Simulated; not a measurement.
# BP (F-43m): V_P, q = +3, part 2 of 2

How does the lattice of BP (F-43m) respond to V_P at charge +3, and which states lie at the filling edge? The model is a cell of 54 host atoms with 1 P taken out.

Plane-wave PAW DFT, r2SCAN; relaxation and single points of a defect supercell at fixed charge in a uniform background.

So far: Starting point; Relaxing the atoms, r2SCAN.

## 3. Single point

Level of this step: plane-wave PAW DFT, r2SCAN; single point of a charged defect supercell on the structure relaxed with r2SCAN; PAW set soft_1.

This run also reports how far each state near the gap is spread, and the spin density at the nuclei.

Contents of qp3_M2.point/input.yaml:

```yaml
crystal:
  checkpoint: "../qp3_M2.relax.run"
  host: checkpoint
total_charge: 3
basis:
  ecutwfc: 500
  xc_grid: 2
hamiltonian:
  xc: r2scan
  pseudopotentials: { kind: paw, paw: { folder: soft_1 } }
kpoints:
  mp_grid: { grid: [2, 2, 2], shift: [0.5, 0.5, 0.5] }
magnetization:
  spin_polarized: true
  initial_magnetization: 2
  spin_locking: { lock_magnetization: hard }
scf:
  occupations: { method: fixed }
  max_iter: 60
output:
  forces: true
  eigenvalues: true
  charged_corrections:
    epsilon: 9.31
    static_epsilon: 9.42
    defect_position: [0.25, 0.583333, 0.583333]
  eigenstates: { localisation: true }
  populations: true
  efg: {}
checkpoint:
  read: "../qp3_M2.relax.run"
  write: "../qp3_M2.point.run"
  compress: false
  write_wavefunctions: false
  write_every: 100000
```

Launch:

```console
> dft run input.yaml --threads 4 --pin off --max-ram 7536MiB --backend cpu --events-out ev --progress --plain --runs-dir out
```

Numbers of over 12 decimals in the logs are rounded to 6 here.

Output:

```text
[...]
crystal.checkpoint: the structure is that of <dir>, a `relax` run, at its step 6: its result, under r2scan at a charge of 3 e; 53 atoms read, 0 with a starting moment; crystal.structure_sha256 for this input is
[...]
Crystal: 53 atoms, lattice volume = 602.196 Å³
Basis set: ecut = 500 eV, 15353 PW (Γ), exchange–correlation on 144×144×144 points (8 copies of the dense FFT grid, shifted against one another)
Bands: 158, of which v1, the nominal top of the filled ones, is band 104 counted from 1 (103 counted from 0)
Symmetry: 1 space group operations
[...]
k-points: 4 of 8 (time reversal used)
[...]
Stability of the state it starts from, as read at its close in the collinear treatment: not read, because the mixer in use, unlike msr1, does not test its closes by its own steps (another_mixer); its run was given moments
Starting moments: Σ|m| = 2 μB on 53 of 53 sites; this step starts from the density that it was given
[...]
SCF iter   1: F=—  HF=-24013.061925 eV  |F-HF|=—  |Δ(HF+E_count)|=         —  Δρ=3.37e-7 (↑3.37e-7 ↓3.11e-7)  dr2=3.10e-9  dr2_τ=7.54e-12  dr2_m=1.22e-11  M=2.000 μB ∫|m|=2.113 μB  β_m=1.20  ethr=4.74e-12  ⟨swp⟩=3.5  Hψ=2945  notcnv=0
[...]
SCF iter   2: F=-24013.061925 eV  HF=-24013.061925 eV  |F-HF|=8.29e-10  |Δ(HF+E_count)|=  6.18e-10  Δρ=2.58e-7 (↑2.58e-7 ↓2.46e-7)  dr2=1.99e-9  dr2_τ=4.20e-12  dr2_m=1.82e-12  M=2.000 μB ∫|m|=2.113 μB  ethr=1.49e-12  ⟨swp⟩=2.0  Hψ=1819  notcnv=0
SCF 1 converged in 2 iterations: F = -24013.061925 eV  dr2 = 1.99e-9
[...]
this state was not tested for a lower state beside it, because the mixer in use, unlike msr1, does not test its closes by its own steps (another_mixer; see scf.mixing.algorithm and scf.lower_state_search)
SCF converged after 2 iterations
Magnetization: 2.0000 μB (105.0000 up, 103.0000 down)
Absolute magnetization: 2.1160 μB (∫|ρ↑−ρ↓|, with the PAW one-centre terms)
[...]
Per-site moments (μB) at R_I (Å): [(0.019856, 0.792193), (0.00849802, 0.792877), (0.018953, 0.791115), [... 50 left out ...]
Free energy (F): -24013.061925 eV
[...]
Internal energy: -24013.061925 eV  (E = F + TS)
E sigma→0 (E₀):  -24013.061925 eV
Fermi energy:    8.874564 (↑ 8.949979, ↓ 8.517976) eV
[...]
--- Forces (eV/Å), atoms counted from 1 ---
  atom   1  B      0.00354429     0.00371702     0.00789410
  atom   2  P     -0.00024784    -0.01168234     0.00053093
  [... 1 atom left out ...]
  atom   4  P     -0.00156786    -0.00502465    -0.00098445
  [... 3 atoms left out ...]
  atom   8  P     -0.00057459    -0.00812393    -0.00488714
  [... 6 atoms left out ...]
  atom  15  P     -0.00747502     0.00384264    -0.01100030
  atom  16  B      0.00478919     0.00383734     0.00136273
  [... 11 atoms left out ...]
  atom  28  B      0.00216852     0.00179224    -0.00414643
  [... 3 atoms left out ...]
  atom  32  B     -0.00162861     0.00598580    -0.00316488
  [... 1 atom left out ...]
  atom  34  B      0.00467468    -0.00310984     0.00554367
  [... 10 atoms left out ...]
  atom  45  P     -0.00460659    -0.00584629    -0.00297543
  [... 1 atom left out ...]
  atom  47  P      0.00195465     0.00626050    -0.00761262
  [... 3 atoms left out ...]
  atom  51  P     -0.00345580     0.00000317     0.00286565
  [... 2 atoms left out ...]
  max |Σ_I F_I| component: 1.62e-3 eV/Å
--- PAW observables at the nuclei: V_zz in 10²¹ V/m², potentials from the cell's mean, atoms counted from 1 ---
  [... 6 lines on atoms farther from the defect left out ...]
  atom   4  P  V_zz =    +1.393703   η = 0.0339   by run symmetry: allowed
            electrostatic potential = -1495.298386 V   contact ρ = 16083.738291 e/Å³   contact ρ_s (e/Å³): all electrons -0.027848, valence -0.024625
  [... 6 lines on atoms farther from the defect left out ...]
  atom   8  P  V_zz =    +1.393415   η = 0.0321   by run symmetry: allowed
[...]
atom  15  P  V_zz =    +1.246650   η = 0.0971   by run symmetry: allowed
[...]
atom  16  B  V_zz =    +3.191599   η = 0.0253   by run symmetry: allowed
[...]
atom  28  B  V_zz =    +3.189064   η = 0.0248   by run symmetry: allowed
[...]
atom  32  B  V_zz =    +3.193311   η = 0.0246   by run symmetry: allowed
[...]
atom  34  B  V_zz =    +2.976251   η = 0.0008   by run symmetry: allowed
[...]
atom  45  P  V_zz =    +1.398242   η = 0.0352   by run symmetry: allowed
[...]
atom  47  P  V_zz =    +1.679202   η = 0.5831   by run symmetry: allowed
[...]
atom  51  P  V_zz =    +1.674492   η = 0.5859   by run symmetry: allowed
[...]
--- Charged-cell corrections in eV (Makov–Payne, q = +3.000 e, ε = 9.310 of the electrons, 9.420 with the ions) ---
[...]
E_corr1          = +2.380537  (monopole, q²α_M/2εL)
  F Makov-Payne    = n/a  (the rows are of the electrons' constant alone; dft place-levels tells what screens the charge)
[...]
--- Band table (eV; the first three rows and the last of 8) ---
[...]
[... further k-points left out ...]
--- Löwdin populations: 53 sites ---
  site symbol       q [e]    m [muB]
     0      B      3.6263     0.0317
     1      P      4.2120     0.0097
  [... 1 atom left out ...]
     3      P      4.2089     0.0065
  [... 3 atoms left out ...]
     7      P      4.2088     0.0065
  [... 6 atoms left out ...]
    14      P      4.2077     0.0018
    15      B      3.3753     0.1805
  [... 11 atoms left out ...]
    27      B      3.3755     0.1811
  [... 3 atoms left out ...]
    31      B      3.3752     0.1802
  [... 1 atom left out ...]
    33      B      3.3933     0.2456
  [... 10 atoms left out ...]
    44      P      4.2090     0.0066
  [... 1 atom left out ...]
    46      P      4.2086     0.0056
  [... 3 atoms left out ...]
    50      P      4.2084     0.0055
  [... 2 atoms left out ...]
  spilling = 0.008721 (of n_electrons = 208.000000)
```

Run time: 48 s. Hardware: 4 threads of Arm Neoverse V2, shared host; peak memory 2.8 GiB.

From eigenstates.tsv, first k-point; energies on the run's zero. The participation number counts the atoms that a state is spread over, of 53; bands count from 0.

```tsv
spin	band	energy (eV)	occupation	participation	largest share on	share
down	97	7.825	1.00	35.9	P2	0.05
down	98	7.975	1.00	45.3	B18	0.03
down	99	8.208	1.00	47.1	B26	0.04
down	100	8.209	1.00	47.1	B14	0.03
down	101	8.231	1.00	45.0	B9	0.04
down	102	8.518	1.00	11.1	B16	0.15
down	103	9.079	0.00	45.3	B9	0.04
down	104	9.079	0.00	45.3	B9	0.04
down	105	10.899	0.00	7.7	B34	0.34
down	106	11.235	0.00	16.6	B16	0.16
down	107	11.235	0.00	16.6	B28	0.20
up	99	7.971	1.00	10.9	B28	0.15
up	100	8.116	1.00	46.9	B26	0.03
up	101	8.116	1.00	46.9	B14	0.03
up	102	8.192	1.00	43.9	B9	0.04
up	103	8.950	1.00	44.9	B9	0.04
up	104	8.950	1.00	44.9	B9	0.04
up	105	10.402	0.00	6.3	B34	0.37
up	106	10.893	0.00	8.6	B28	0.29
up	107	10.894	0.00	8.6	B32	0.27
up	108	11.475	0.00	49.6	B28	0.04
up	109	11.476	0.00	49.6	B32	0.04
```

Under r2SCAN at the first k-point of a 2×2×2 shifted mesh, the highest filled state is spin up, spread over 45 of 53 atoms, and the lowest empty one, 0.13 eV above it, is spin down, spread over 45 of 53 atoms.

Valence electrons by atom (Löwdin), nearest atoms first, with the excess over far atoms of the same element, which can also hold differences between inequivalent host sites (the log counts sites from 0):

```tsv
atom	distance from the centre (Å)	electrons	excess
B34	2.15	3.393	-0.212
B16	2.15	3.375	-0.230
B32	2.16	3.375	-0.231
B28	2.16	3.376	-0.230
P45	3.15	4.209	-0.002
P51	3.15	4.208	-0.003
P47	3.15	4.209	-0.002
P8	3.15	4.209	-0.002
```

The largest moments in the atoms' spheres: B34 0.08, B28 0.06, B16 0.06, B32 0.06, B9 0.03, B36 0.02 μB.

Contact couplings A = (2/3) μ0 ge μB gN μN ρs / (2S h), for each element's most abundant magnetic isotope:

```tsv
atom	isotope	distance from the centre (Å)	contact spin density (e/Å³)	A (MHz)
B28	11B	2.16	0.193	20.5
B16	11B	2.15	0.192	20.4
B32	11B	2.16	0.192	20.4
B34	11B	2.15	0.189	20.0
P11	31P	3.16	-0.0528	-7.1
P15	31P	3.15	-0.0526	-7.1
P27	31P	3.16	-0.0525	-7.0
B30	11B	4.87	0.0644	6.8
B52	11B	4.87	0.0644	6.8
B22	11B	4.87	0.0644	6.8
```

## 4. Outcome

| Property | Result |
| --- | --- |
| charge | +3 |
| total moment | 2.00 μB, locked in the input |
| energy over the lowest state of this charge, uncorrected | 0.13 eV |
| energy gained in the first finished relaxation of this state as set up | 2.26 eV, from the randomly displaced start |
| largest displacement from the ideal sites | 0.23 Å |
| atoms nearest to the centre | B 2.15, B 2.15, B 2.16, B 2.16, P 3.15, P 3.15, P 3.15, P 3.15, P 3.15, P 3.15, P 3.16, P 3.16, P 3.16, P 3.16 Å |
| highest filled state at the first k-point | spin up, spread over 45 of 53 atoms |
| lowest empty state at the first k-point | 0.13 eV above it, spin down, spread over 45 of 53 atoms |

In words: At charge +3 the cell relaxes by 2.26 eV from its start (a figure that depends in part on that start) in its first finished relaxation; after the last one (r2SCAN) atoms stand up to 0.23 Å from the ideal sites; at the first k-point the highest filled state is spread over 45 of 53 atoms and the lowest empty one lies 0.13 eV above it. Another run of this charge, with another spin or start, lies 0.13 eV lower under r2SCAN at a 2×2×2 shifted mesh, a margin that sampling or further relaxation can turn. The energy fell by 2.259 eV from the randomly displaced start; against the sites as typed, B32 ends farthest off, by 0.23 Å, once the mean shift is taken out. Under r2SCAN the spin or a carrier reads as spread out; as far as it is, those hyperfine couplings shrink as the cell grows and aren't those of a centre alone. Keep in mind: r2SCAN makes the gap too small and tends to spread out bound carriers.

[Logs are printed without paths, hosts, clocks, repeated set-up lines and the standing remarks that a program may print on its own settings, such as how far it seeks lower states.]

[Hosts, paths, dates, database ids (printed as entryN), source tags and the programs' standing remarks are cut or masked in the printed files.]

[A defect's name tells the site on which it was built; relaxed atoms can leave that site.]

[For some hosts the program warned that the k-mesh of the response run may be too coarse for force constants and the static dielectric constant; such warnings are not shown here.]
